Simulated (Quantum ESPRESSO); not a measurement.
## Collinear magnetic orders of CrPdO2 with Quantum ESPRESSO

Wanted: the moments of CrPdO2 and the energy of each order that was tried.

Calculated with Quantum ESPRESSO 7.5; PBE with U = 3.5 eV on Cr d (ortho-atomic projectors); plane waves with GBRV 1.5 PBE potentials, no spin-orbit coupling.

**What experiment says.**

“Magnetic structure of the conductive triangular-lattice antiferromagnet PdCrO2” (2014, arxiv:1403.2804) reports for PdCrO2, delafossite, by single-crystal neutron diffraction, magnetic refinement (NaCl-flux-grown single crystal, zero field, 2 K): moment (ordered moment per Cr, 120-degree structure models (3) and (4)) 2.2 μB [model-dependent refined moment; no uncertainty given; coplanar and non-coplanar models …].

This is a report of a sequence of runs, with most program output left out.

## Step 1: The starting structure

The structure is trigonal, space group R-3m (No. 166). The conventional cell has a = 2.944 Å, b = 2.944 Å, c = 18.058 Å, α = 90.00°, β = 90.00°, γ = 120.00°. Nearest to Cr lie 6 O at 1.97 Å. Nearest to Pd lie 2 O at 2.01 Å. Nearest to O lie 3 Cr at 1.97 Å and 1 Pd at 2.01 Å. Farther neighbours and most contacts between anions are not listed.

The cell comes from Materials Project 2023-11-01, a database of computed structures, and need not be the stable phase.

## Step 2: Run 1, typed as ferro +

The signs are those of the starting moments on the seeded atoms, the atoms that are given a moment.

The input, pw.in:

```
&CONTROL
  calculation = 'scf'
  prefix = 'pwscf'
  outdir = './tmp'
  pseudo_dir = './pseudo'
  disk_io = 'nowf'
/
&SYSTEM
  ibrav = 0
  celldm(1) = 8
  nat = 4
  ntyp = 3
  ecutwfc = 40
  ecutrho = 280
  nbnd = 31
  occupations = 'smearing'
  smearing = 'fd'
  degauss = 0.00367493
  nspin = 2
  starting_magnetization(1) = 0.2143
  starting_magnetization(2) = 0
  starting_magnetization(3) = 0
/
&ELECTRONS
  conv_thr = 8d-09
  electron_maxstep = 150
  mixing_beta = 0.3
/
ATOMIC_SPECIES
Cr     51.9961 cr_pbe_v1.5.uspp.F.UPF
Pd    106.4200 pd_pbe_v1.4.uspp.F.UPF
O      15.9990 o_pbe_v1.2.uspp.F.UPF
CELL_PARAMETERS alat
   0.3477229035402    0.2007579119502    1.4218766217815
  -0.3477229035402    0.2007579119502    1.4218766217815
   0.0000000000000   -0.4015158239240    1.4218766217815
ATOMIC_POSITIONS crystal
Cr      0.5000000000    0.5000000000    0.5000000000
Pd      0.0000000000    0.0000000000    0.0000000000
O       0.8886740900    0.8886740900    0.8886740900
O       0.1113259100    0.1113259100    0.1113259100
K_POINTS automatic
10 10 10 0 0 0
HUBBARD {ortho-atomic}
U Cr-3d 3.5000
```

Command:

```console
$ OMP_NUM_THREADS=1 mpirun -n 4 pw.x -nk 4 -in pw.in > pw.out
```

The job ended after 3.3 min (4 MPI ranks of AMD EPYC 7R43, shared host; peak memory 0.74 GiB; 13 min of CPU time).

Spin moment in the atom's sphere by atom:

```csv
atom,spin moment in the atom's sphere (μB)
Cr1,2.47
Pd2,-0.06
O3,-0.03
O4,-0.03
```

This step gave:

- smearing term TS: 0.009154 eV
- magnetization: 2.878 μB
- absolute magnetization: 3.206 μB
- final state: ferromagnetic

Spin density in the ac plane of the conventional cell at fractional y = 0.000, with atoms of Cr and Pd and O within 0.2 Å of it.

Ten even steps from '0' (0.0 e/Å³) to '9' (2.9 e/Å³), each cell a mean:
```
00000000000000
00000000000000
00000000000000
00000000000000
00000000000000
00000000000000
00000000000000
00000000000000
00000000000000
00000000000000
00000000000000
97410000000248
75210000000136
00000000000000
00000000000000
00000000000000
00000000000000
00000000000000
00000000000000
00000000000000
00000000000000
00000000000000
00000000000000
00000000000000
```
Columns run along a (2.9 Å), rows up along c (18.1 Å), edges of the conventional cell, whose origin can differ from the input's. Atoms in or near the plane, at fractional coordinates: Cr at (0.00, 0.50), Pd at (0.00, 0.00), O at (0.00, 0.89), O at (0.00, 0.11).

Valence density in the ac plane of the conventional cell at fractional y = 0.000, with atoms of Cr and Pd and O within 0.2 Å of it. It is the smooth field of the valence electrons, not physical close to the nuclei.

Values in units of 1e0 e/Å³, 24 rows by 14 columns, each cell a mean:
```
4.0 5.8 4.8 2.1 0.7 0.3 0.2 0.2 0.2 0.4 0.9 2.6 5.3 5.7
1.4 1.2 0.8 0.4 0.2 0.1 0.1 0.1 0.1 0.1 0.3 0.5 0.9 1.3
6.3 5.5 3.3 1.4 0.5 0.3 0.2 0.1 0.2 0.3 0.7 1.7 3.8 5.8
1.8 1.5 1.0 0.6 0.4 0.4 0.5 0.5 0.5 0.4 0.4 0.7 1.1 1.5
0.1 0.1 0.1 0.2 0.3 0.5 0.6 0.7 0.6 0.4 0.3 0.2 0.1 0.1
0.0 0.1 0.1 0.1 0.2 0.4 0.5 0.5 0.5 0.3 0.2 0.1 0.1 0.1
0.1 0.1 0.1 0.1 0.2 0.2 0.2 0.3 0.2 0.2 0.1 0.1 0.1 0.1
0.1 0.1 0.2 0.3 0.4 0.6 0.9 0.9 0.8 0.6 0.4 0.2 0.2 0.1
0.1 0.1 0.2 0.2 0.4 0.5 0.7 0.7 0.6 0.5 0.3 0.2 0.2 0.1
0.1 0.1 0.1 0.1 0.1 0.2 0.2 0.2 0.2 0.2 0.1 0.1 0.1 0.1
0.5 0.5 0.3 0.3 0.3 0.4 0.5 0.5 0.5 0.4 0.3 0.3 0.3 0.5
7.1 9.7 6.0 1.8 0.6 0.3 0.3 0.3 0.3 0.4 0.7 2.5 7.1 9.9
7.3 7.2 3.9 1.3 0.5 0.4 0.4 0.4 0.4 0.4 0.6 1.7 4.6 7.6
0.2 0.2 0.2 0.2 0.3 0.3 0.4 0.5 0.4 0.3 0.2 0.2 0.2 0.2
0.1 0.1 0.1 0.1 0.2 0.2 0.2 0.2 0.2 0.2 0.1 0.1 0.1 0.1
0.1 0.1 0.2 0.3 0.4 0.6 0.9 0.9 0.8 0.6 0.4 0.2 0.2 0.1
0.1 0.1 0.2 0.2 0.4 0.5 0.7 0.7 0.7 0.5 0.3 0.2 0.2 0.1
0.1 0.1 0.1 0.1 0.1 0.2 0.2 0.2 0.2 0.2 0.1 0.1 0.1 0.1
0.1 0.1 0.1 0.2 0.3 0.4 0.6 0.6 0.5 0.4 0.2 0.1 0.1 0.1
0.2 0.2 0.2 0.2 0.3 0.5 0.6 0.7 0.6 0.4 0.3 0.2 0.2 0.2
3.0 2.5 1.6 0.8 0.5 0.4 0.4 0.4 0.4 0.4 0.5 1.0 1.8 2.7
5.6 4.9 2.9 1.2 0.5 0.2 0.1 0.1 0.1 0.3 0.6 1.5 3.3 5.1
1.2 1.1 0.8 0.5 0.2 0.1 0.1 0.1 0.1 0.2 0.3 0.5 0.8 1.1
1.9 6.4 6.5 2.8 0.9 0.4 0.2 0.2 0.2 0.5 1.2 3.6 7.0 5.7
```
Columns run along a (2.9 Å), rows up along c (18.1 Å), edges of the conventional cell, whose origin can differ from the input's. Atoms in or near the plane, at fractional coordinates: Cr at (0.00, 0.50), Pd at (0.00, 0.00), O at (0.00, 0.89), O at (0.00, 0.11).

## Step 3: Run 2 (antiferro q=(0,1/2,1/2) +−)

The cell is doubled to 8 atoms to hold this order. The wavevector q is in fractions of the reciprocal vectors of the crystal's primitive cell, as the cells of these inputs are built from it; moments change sign between cells as cos(2π q·R).

The input, pw.in:

```
&CONTROL
  calculation = 'scf'
  prefix = 'pwscf'
  outdir = './tmp'
  pseudo_dir = './pseudo'
  disk_io = 'nowf'
/
&SYSTEM
  ibrav = 0
  celldm(1) = 8
  nat = 8
  ntyp = 4
  ecutwfc = 40
  ecutrho = 280
  nbnd = 55
  occupations = 'smearing'
  smearing = 'fd'
  degauss = 0.00367493
  nspin = 2
  starting_magnetization(1) = 0.2143
  starting_magnetization(2) = -0.2143
  starting_magnetization(3) = 0
  starting_magnetization(4) = 0
/
&ELECTRONS
  conv_thr = 1.6d-08
  electron_maxstep = 150
  mixing_beta = 0.3
/
ATOMIC_SPECIES
Cr1    51.9961 cr_pbe_v1.5.uspp.F.UPF
Cr2    51.9961 cr_pbe_v1.5.uspp.F.UPF
Pd    106.4200 pd_pbe_v1.4.uspp.F.UPF
O      15.9990 o_pbe_v1.2.uspp.F.UPF
CELL_PARAMETERS alat
   0.3477229035402    0.2007579119502    1.4218766217815
  -0.6954458070804    0.4015158239003    2.8437532435629
  -0.3477229035402   -0.2007579119738    2.8437532435629
ATOMIC_POSITIONS crystal
Cr1     0.5000000000    0.0000000000    0.5000000000
Cr2     0.5000000000    0.5000000000    0.5000000000
Pd      0.0000000000    0.0000000000    0.0000000000
Pd      0.0000000000    0.5000000000    0.0000000000
O       0.8886740900    0.0000000000    0.8886740900
O       0.8886740900    0.5000000000    0.8886740900
O       0.1113259100    0.0000000000    0.1113259100
O       0.1113259100    0.5000000000    0.1113259100
K_POINTS automatic
10 5 10 0 0 0
HUBBARD {ortho-atomic}
U Cr1-3d 3.5000
U Cr2-3d 3.5000
```

It took 22 min on 4 MPI ranks; peak memory 2.3 GiB.

Residual by cycle:

cycle, log10 residual and a bar:
```
        1        2.9 ###########################
        2        3.2 ##############################
        3        2.6 ########################
        4        2.4 ######################
        5        1.8 ################
        6        1.1 ##########
        7        1.1 ##########
        8        1.1 ##########
        9        0.7 ######
       10        1.0 #########
       11        0.2 #
       12        0.0
```

The run was cut off at its time limit.

After 12 cycles the residual stands at 1.1.

## Step 4: Run 3, typed as antiferro q=(0,0,1/2) +−

The cell is doubled to 8 atoms to hold this order.

The input, pw.in:

```
&CONTROL
  calculation = 'scf'
  prefix = 'pwscf'
  outdir = './tmp'
  pseudo_dir = './pseudo'
  disk_io = 'nowf'
/
&SYSTEM
  ibrav = 0
  celldm(1) = 8
  nat = 8
  ntyp = 4
  ecutwfc = 40
  ecutrho = 280
  nbnd = 55
  occupations = 'smearing'
  smearing = 'fd'
  degauss = 0.00367493
  nspin = 2
  starting_magnetization(1) = 0.2143
  starting_magnetization(2) = -0.2143
  starting_magnetization(3) = 0
  starting_magnetization(4) = 0
/
&ELECTRONS
  conv_thr = 1.6d-08
  electron_maxstep = 150
  mixing_beta = 0.3
/
ATOMIC_SPECIES
Cr1    51.9961 cr_pbe_v1.5.uspp.F.UPF
Cr2    51.9961 cr_pbe_v1.5.uspp.F.UPF
Pd    106.4200 pd_pbe_v1.4.uspp.F.UPF
O      15.9990 o_pbe_v1.2.uspp.F.UPF
CELL_PARAMETERS alat
   0.3477229035402    0.2007579119502    1.4218766217815
  -0.3477229035402    0.2007579119502    1.4218766217815
   0.0000000000000   -0.8030316478479    2.8437532435629
ATOMIC_POSITIONS crystal
Cr1     0.5000000000    0.5000000000    0.2500000000
Cr2     0.5000000000    0.5000000000    0.7500000000
Pd      0.0000000000    0.0000000000    0.0000000000
Pd      0.0000000000    0.0000000000    0.5000000000
O       0.8886740900    0.8886740900    0.4443370450
O       0.8886740900    0.8886740900    0.9443370450
O       0.1113259100    0.1113259100    0.0556629550
O       0.1113259100    0.1113259100    0.5556629550
K_POINTS automatic
10 10 5 0 0 0
HUBBARD {ortho-atomic}
U Cr1-3d 3.5000
U Cr2-3d 3.5000
```

Run time: 15 min. Hardware: 4 MPI ranks; peak memory 1.7 GiB; 59 min of CPU time.

Spin moment in the atom's sphere by atom:

```csv
atom,spin moment in the atom's sphere (μB)
Cr1,2.44
Cr2,-2.44
Pd3,0.00
Pd4,0.00
O5,-0.01
O6,0.01
O7,-0.01
O8,0.01
```

Numbers from this step:

| Property | Result |
| --- | --- |
| smearing term TS | 0.02284 eV |
| magnetization | 0 μB |
| absolute magnetization | 6.237 μB |
| final state | antiferromagnetic |

## Step 5: Run 4 (antiferro q=(1/2,1/2,1/2) +−)

This order needs a doubled cell of 8 atoms.

The input, pw.in:

```
&CONTROL
  calculation = 'scf'
  prefix = 'pwscf'
  outdir = './tmp'
  pseudo_dir = './pseudo'
  disk_io = 'nowf'
/
&SYSTEM
  ibrav = 0
  celldm(1) = 8
  nat = 8
  ntyp = 4
  ecutwfc = 40
  ecutrho = 280
  nbnd = 55
  occupations = 'smearing'
  smearing = 'fd'
  degauss = 0.00367493
  nspin = 2
  starting_magnetization(1) = 0.2143
  starting_magnetization(2) = -0.2143
  starting_magnetization(3) = 0
  starting_magnetization(4) = 0
/
&ELECTRONS
  conv_thr = 1.6d-08
  electron_maxstep = 150
  mixing_beta = 0.3
/
ATOMIC_SPECIES
Cr1    51.9961 cr_pbe_v1.5.uspp.F.UPF
Cr2    51.9961 cr_pbe_v1.5.uspp.F.UPF
Pd    106.4200 pd_pbe_v1.4.uspp.F.UPF
O      15.9990 o_pbe_v1.2.uspp.F.UPF
CELL_PARAMETERS alat
   0.6954458070804    0.4015158239003    2.8437532435629
   0.0000000000000    0.4015158239003    2.8437532435629
   0.3477229035402   -0.2007579119738    2.8437532435629
ATOMIC_POSITIONS crystal
Cr1     0.7500000000    0.5000000000    0.5000000000
Cr2     0.2500000000    0.5000000000    0.5000000000
Pd      0.0000000000    0.0000000000    0.0000000000
Pd      0.5000000000    0.0000000000    0.0000000000
O       0.5556629550    0.8886740900    0.8886740900
O       0.0556629550    0.8886740900    0.8886740900
O       0.9443370450    0.1113259100    0.1113259100
O       0.4443370450    0.1113259100    0.1113259100
K_POINTS automatic
5 10 10 0 0 0
HUBBARD {ortho-atomic}
U Cr1-3d 3.5000
U Cr2-3d 3.5000
```

Wall time 17 min (4 MPI ranks); peak memory 3 GiB.

Residual by cycle:

cycle, log10 residual and a bar from the least value:
```
        1        2.9 #############################
        2        3.2 ##############################
        3        2.6 ###########################
        4        2.3 #########################
        5        0.8 #################
        6        0.9 ##################
        8        0.4 ################
        9       -0.1 #############
       10       -1.3 #######
       11       -1.5 ######
       12       -1.6 #####
       13       -2.6
```

The run was cut off at its time limit.

After 13 cycles the residual stands at 0.0026.

## Step 6: The states side by side

An order is kept where moments of 0.15 μB or more survive with the typed signs; meshes match where a doubled cell samples the same k points as the first cell.

Orders:

```csv
start,final state,typed order kept,energy over the lowest (meV a seeded atom),largest site moment (μB),net moment (μB a cell of the first run),mesh matched,CPU time (s)
ferro +,ferromagnetic,yes,6.004,2.471,2.878,yes,778.4
"antiferro q=(0,0,1/2) +-",antiferromagnetic,yes,0,2.441,0,yes,3552
```

## Step 7: Occupations of the corrected shells in the lowest state

Occupations of the Hubbard shells:

```csv
block,type,shell,spin,electrons,occupation numbers
1,Cr1,3d,up,3.569,0.303 0.316 0.982 0.983 0.985
1,Cr1,3d,down,0.5876,0.048 0.059 0.060 0.207 0.214
2,Cr2,3d,up,0.5876,0.048 0.059 0.060 0.207 0.214
2,Cr2,3d,down,3.569,0.303 0.316 0.982 0.983 0.985
```

## Step 8: Results

| Quantity | Value |
| --- | --- |
| lowest state found | antiferromagnetic (from antiferro q=(0,0,1/2) +-) |
| largest site moment | 2.44 μB |
| next state with moments | ferromagnetic, 6.00 meV a seeded atom higher |

What this shows: The smearing terms TS of the orders run from 9.2 to 11 meV a seeded atom, so the differences would change at a smaller width: an order with a larger TS is lowered more by the smearing. Only these 2 starts were compared; other wavevectors, canted and longer-period orders were not. 2 further starts did not converge. A computed site moment is spin alone and hangs on the region that is counted: the program's spheres do not touch and miss the tail of the moment. Measured moments hold any orbital part as well, and belong to the order of the sample, which need not be the order of this run. The smearing term is large for its width, so states at the Fermi level are partly filled: at this level the cell is a metal or has a gap of a few widths at most.

Computed beside measured:

| quantity | measured | in the sphere | projected shell |
| --- | --- | --- | --- |
| moment (Cr) (μB) | 2.2 | 2.44 (+11.0 %) | 2.98 (+35.5 %) |

Measured values from arxiv:1403.2804 (2014).

How well it matches: For the moment, of the levels listed nearest comes in the sphere (+11.0 %) and farthest projected shell (+35.5 %). No cell relaxation is part of this session.

[Logs and program files are shortened in this print: banners, set-up blocks, solver, clock and traceback lines can be left out without a mark of their own.]

[Logs are printed without paths, hosts, clocks, repeated set-up lines and the standing remarks that a program may print on its own settings, such as how far it seeks lower states.]

[Hosts, paths, dates, database ids (printed as entryN), source tags and the programs' standing remarks are cut or masked in the printed files.]

[Where a cell is said to come from a database of computed structures, the database is the Materials Project.]
